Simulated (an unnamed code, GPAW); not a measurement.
# Optical response of a layer of TiBr2 (model structure)

A sheet has no bulk dielectric constant, so the results for TiBr2 (model structure) are given per area. The cell was made here by substitution or stacking, whether or not such a phase is known. The cell is first relaxed with the unnamed code.

Program: GPAW 26.7.0. Level of theory: DFT, LDA, plane-wave PAW (GPAW data sets), scalar-relativistic, RPA, optical limit. Results are calculated unless marked as measured.

This is a report of a sequence of runs, with most program output left out.

### Step 1. Set-up

The cell holds 3 atoms: 2 Br and 1 Ti. Its edges and angles: a = 3.559 Å, b = 3.559 Å, c = 30.302 Å, α = 90.0°, β = 90.0°, γ = 120.0°. All I replaced by Br in a single layer of TiI2. Vacuum lies along c. The height across the vacuum is the one that the program set for its solve, not the one typed.

### Step 2. Relaxation

Spectra hang on bond lengths, so the cell is first brought to its minimum.

This step: DFT, LDA, plane-wave PAW, default files, scalar-relativistic, relaxation (unnamed code).

Contents of input.yaml:

```yaml
crystal:
  lattice:
    - [3.559008295, 2.9e-09, 0.0]
    - [-1.77950415, 3.0821915943, 0.0]
    - [0.0, 0.0, 19.52650579]
  atoms:
    - { symbol: Br, position: [0.0, 0.0, 0.58324962] }
    - { symbol: Br, position: [0.6666666667, 0.3333333333, 0.41675038] }
    - { symbol: Ti, position: [0.3333333333, 0.6666666667, 0.5] }
  periodic: [true, true, false]
kpoints:
  mp_grid: { grid: [7, 7, 1] }
scf:
  occupations: { method: fermi_dirac, width: 0.05 }
hamiltonian:
  xc: lda
output:
  forces: true
  stress: true
relax:
  f_tol: 0.02
  max_steps: 50
  cell: {}
```

The run is started by

```bash
$ dft run input.yaml --threads 1 --pin off --max-ram 4096MiB --backend cpu --events-out ev --progress --plain --runs-dir out
```

It took 13 s on 1 thread of Arm Neoverse V2, shared host; peak memory 0.43 GiB.

With the open boundary the program solves in a cell lengthened to 30.3 Å along the normal; volumes below are of that cell.

The steps of the relaxation:

```
step  energy less that of the first step (eV)  largest force component (eV/Å)  volume (Å³)
   1                                   0.0000                          0.3520       332.40
   2                                  -0.1021                          0.1959       311.97
   3                                  -0.1224                          0.0791       291.79
   4                                  -0.1280                          0.0096       299.60
   5                                  -0.1283                          0.0004       298.33
  6*                                  -0.1268                          0.0003       298.33
```

Relaxation steps marked * repeat the geometry before them on a plane-wave basis chosen anew for their cell, so energy and pressure can jump there.

The run keeps the 12 symmetry operations that it works with, so distortions that break them were not tested.

```
cell as run  before  after  change
      a (Å)   3.559  3.372  -5.3 %
      b (Å)   3.559  3.372  -5.3 %
```

The atoms that moved most (Å, along periodic axes as changes of fractional coordinates times the final cell, across vacuum about the mean position):

```
atom     dx     dy      dz  length
 Br1  0.000  0.000   0.045   0.045
 Br2  0.000  0.000  -0.045   0.045
```

The relaxed structure:

```xyz
3
Lattice="3.3716 0.0000 0.0000 -1.6858 2.9199 0.0000 0.0000 0.0000 30.3023" Properties=species:S:1:pos:R:3
Br    0.0000    0.0000   11.4341
Br    1.6858    0.9733    8.0924
Ti    0.0000    1.9466    9.7633
```

The relaxation ends with a largest force component of 2.8e-4 eV/Å.

### Step 3. Ground state

The self-consistent density comes first; it also tells whether there is a gap, which decides the occupations and the need for a Drude term.

This step: DFT, LDA, plane-wave PAW (GPAW data sets), scalar-relativistic, ground state (GPAW 26.7.0).

The cell differs from the one that the last finished run ended in (c 30.302 → 19.527 Å).

Contents of gs.py:

```python
from ase import Atoms
from ase.dft.bandgap import bandgap
from gpaw import GPAW, PW, FermiDirac

atoms = Atoms(['Br', 'Br', 'Ti'],
              cell=[[3.371649505783, 0.000000002736, 0.000000000000],
                    [-1.685824755260, 2.919934123297, 0.000000000000],
                    [0.000000000000, 0.000000000000, 19.526505790000]],
              scaled_positions=[[0.000000000000, 1.000000000000, 0.585567240000],
                                [0.666666666667, 0.333333333333, 0.414432760000],
                                [0.333333333333, 0.666666666667, 0.500000000000]],
              pbc=[True, True, False])
atoms.calc = GPAW(mode=PW(450), xc='LDA', kpts={'size': (8, 8, 1), 'gamma': True},
                  occupations=FermiDirac(0.05), maxiter=150, txt='gs.txt')
print('energy (eV)', atoms.get_potential_energy())
print('Fermi level (eV)', atoms.calc.get_fermi_level())
print('valence electrons', atoms.calc.get_number_of_electrons())
print('gap (eV)', bandgap(atoms.calc, output=None)[0])
print('direct gap (eV)', bandgap(atoms.calc, direct=True, output=None)[0])
atoms.calc.write('gs.gpw')
```

The run is started by

```bash
$ OMP_NUM_THREADS=1 python gs.py
```

This run has no spin polarisation, although Ti can carry a moment.

Read-outs, printed or worked out from the files:

* energy: -14.96 eV
* Fermi energy: -0.2612 eV
* electrons: 26

There are states at the Fermi level within the smearing, so the occupations stay smeared and the carriers get a Drude term.

### Step 4. Bands for the response

At the fixed density, many empty bands are solved on the mesh of the response, since the spectrum sums over them.

This step: DFT, LDA, plane-wave PAW (GPAW data sets), scalar-relativistic, bands at fixed density (GPAW 26.7.0).

Contents of nscf.py:

```python
from ase.dft.bandgap import bandgap
from gpaw import GPAW, FermiDirac

calc = GPAW('gs.gpw').fixed_density(kpts={'size': (30, 30, 1), 'gamma': True}, nbands=54, convergence={'bands': 48},
                                    occupations=FermiDirac(0.05), txt='nscf.txt')
print('gap (eV)', bandgap(calc, output=None)[0])
print('direct gap (eV)', bandgap(calc, direct=True, output=None)[0])
print('top band over the Fermi level (eV)', min(calc.get_eigenvalues(kpt=k)[47] for k in range(len(calc.get_ibz_k_points()))) - calc.get_fermi_level())
calc.write('full.gpw', mode='all')
```

The run is started by

```bash
$ OMP_NUM_THREADS=1 python nscf.py
```

### Step 5. Dielectric function, RPA

Local fields let the induced charge screen the field inside the cell, which as a rule lowers ε, most along directions where the density is uneven.

This step: DFT, LDA, plane-wave PAW (GPAW data sets), scalar-relativistic, RPA, optical limit (GPAW 26.7.0).

Contents of df.py:

```python
from gpaw.response.df import DielectricFunction

df = DielectricFunction('full.gpw', frequencies={'type': 'nonlinear', 'domega0': 0.03, 'omega2': 8},
                        ecut=50,
                        eta=0.15,
                        nbands=48,
                        truncation='2D',
                        rate=0.05,
                        txt='df.txt')
for direction in ['x', 'z']:
    df.get_polarizability(xc='RPA', direction=direction, filename=f'df_{direction}.csv')
```

The run is started by

```bash
$ OMP_NUM_THREADS=1 python df.py
```

This step gave:

- strongest absorbance peak: 10.20 eV
- peak absorbance: 12.50 %

Some rows of df_x.csv (energy; Re and Im without local fields; Re and Im with them):

```text
0.000000, 2948.497685, 0.000000, 2948.273938, 0.000000
0.460735, -35.802752, 28.099787, -36.008767, 28.107152
0.943989, -11.377152, 4.683629, -11.605622, 4.690197
1.451455, -3.726475, 1.618505, -3.960009, 1.614797
1.984998, -0.970389, 0.817336, -1.221061, 0.813047
2.546682, 0.642676, 0.727786, 0.359740, 0.695979
3.138794, 0.933596, 0.814813, 0.683217, 0.766464
3.763875, 1.769163, 0.520201, 1.470225, 0.485145
4.424758, 2.480325, 1.448105, 2.153376, 1.314969
5.124608, 2.700407, 2.346168, 2.364611, 2.130640
5.866977, 1.178182, 3.210591, 0.999676, 2.875457
6.655862, 0.233918, 2.484012, 0.165110, 2.274788
7.495775, 0.813375, 1.531694, 0.587131, 1.410426
8.391833, 0.513361, 2.574765, 0.259129, 2.418880
9.349861, 0.198133, 2.196011, -0.214793, 1.864706
10.376517, -0.542687, 2.504092, -0.594102, 1.912338
11.479449, -0.613792, 2.384466, -0.392528, 1.418359
12.667487, -0.957928, 1.544353, -0.532502, 1.123162
13.950874, -1.154887, 1.335548, -0.515436, 1.127328
15.341572, -1.072064, 0.658894, -0.767272, 0.790122
```

Absorbance of the free sheet, E ∥ x against photon energy; read off at these points:

```
photon energy (eV)  absorbance of the free sheet, E ∥ x (%)
              0.50                                     7.17
              1.00                                     2.45
              1.50                                     1.40
              2.00                                     1.01
              2.50                                     1.04
              3.00                                     1.62
              3.50                                     1.19
              4.00                                     1.54
              4.50                                     3.78
              5.00                                     5.68
              5.50                                     9.45
              6.00                                     9.70
              6.28                                     9.88
              6.50                                     9.32
              7.00                                     7.77
              7.50                                     6.31
              8.00                                     9.63
              8.27                                     11.6
              8.50                                     11.1
              9.00                                     10.4
              9.50                                     9.32
             10.00                                     11.4
             10.17                                     12.5
             10.50                                     10.5
             11.00                                     9.27
             11.50                                     9.38
             11.79                                     10.2
             12.00                                     10.0
             12.50                                     8.63
             13.00                                     9.04
             13.50                                     9.57
             14.00                                     9.26
             14.31                                     9.80
             14.50                                     9.60
             15.00                                     7.96
             15.50                                     6.90
             16.00                                     6.35
```

The Im polarisability per area has structure finer than the step of the table below, so its rows give means over 0.5 eV, whole bins alone (the curve runs from 0.305 to 16.0 eV). Peaks (eV: height): E ∥ x 5.56: 3.00, 8.27: 2.49, 10.17: 2.21; E ∥ z 4.16: 0.0618, 12.83: 0.276.

Im polarisability per area against photon energy; means over each step:

```
photon energy (eV)  E ∥ x (Å)  E ∥ z (Å)
               1.0       4.53    0.00137
               1.5       1.55    0.00368
               2.0      0.819    0.00599
               2.5      0.713    0.00378
               3.0      0.842    0.00438
               3.5      0.554     0.0109
               4.0      0.681     0.0474
               4.5       1.37     0.0522
               5.0       1.93     0.0390
               5.5       2.88     0.0305
               6.0       2.84     0.0259
               6.5       2.49     0.0301
               7.0       1.88     0.0310
               7.5       1.47     0.0401
               8.0       2.10     0.0585
               8.5       2.33     0.0794
               9.0       2.04     0.0810
               9.5       1.74     0.0845
              10.0       1.98     0.0897
              10.5       1.77      0.106
              11.0       1.46      0.159
              11.5       1.45      0.160
              12.0       1.45      0.199
              12.5       1.20      0.234
              13.0       1.18      0.260
              13.5       1.21      0.217
              14.0       1.15      0.194
              14.5       1.14      0.209
              15.0      0.911      0.253
              15.5      0.752      0.254
```

The Re polarisability per area by photon energy:

```
photon energy (eV)  E ∥ x (Å)  E ∥ z (Å)
                 1      -10.2      0.395
                 2      -1.17      0.398
                 3      0.598      0.412
                 4       1.93      0.442
                 5       2.33      0.400
                 6      0.875      0.420
                 7    -0.0447      0.440
                 8      0.970      0.473
                 9    -0.0433      0.465
                10      0.132      0.494
                11     -0.370      0.523
                12     -0.508      0.544
                13     -0.390      0.462
                14     -0.523      0.477
                15     -0.823      0.525
                16     -0.673      0.571
```

### Step 6. Outcome

| Item | Value |
| --- | --- |
| strongest absorbance peak | 10.2 eV |
| peak absorbance | 12.5 % |

At this level (LDA, RPA) the TiBr2 sheet is metallic or nearly so and absorbs 0.9 % of green light at normal incidence. In the base run the highest peak of the absorbance, the carriers’ rise at the lowest energies apart, is 12.5 % of normally incident light, at 10.20 eV (E ∥ x, up to 16 eV). The carriers' damping of 0.05 eV is typed, not computed; it shapes the response at the lowest energies. The run has no spin polarisation; magnetic order or correlation, untested here, could change the spectrum. The sum runs over mesh points, so small or evenly spaced maxima can still be ripples of the mesh. The curves end at 16 eV, about where the summed bands run out. GPAW gives the polarisability directly, with the Coulomb interaction cut off across the sheet. In this version of GPAW the matrix elements of the optical limit are incomplete, which can lower ε − 1 by up to a tenth where first-row anions or d states rule, and shift it by more in d metals. GPAW's carrier term has the form −ωp²/(ω + i·rate)², which damps like twice the rate and fails at low energy, so the curves leave the lowest energies out. Besides steps told in other documents, this task had 1 step that the program refused or didn't finish; those not told in a step above aren't shown.

[Machine, clock and banner lines and Python warnings are left out of the logs.]

[Logs are printed without paths, hosts, clocks, repeated set-up lines and the standing remarks that a program may print on its own settings, such as how far it seeks lower states.]

[Hosts, paths, dates, database ids (printed as entryN), source tags and the programs' standing remarks are cut or masked in the printed files.]
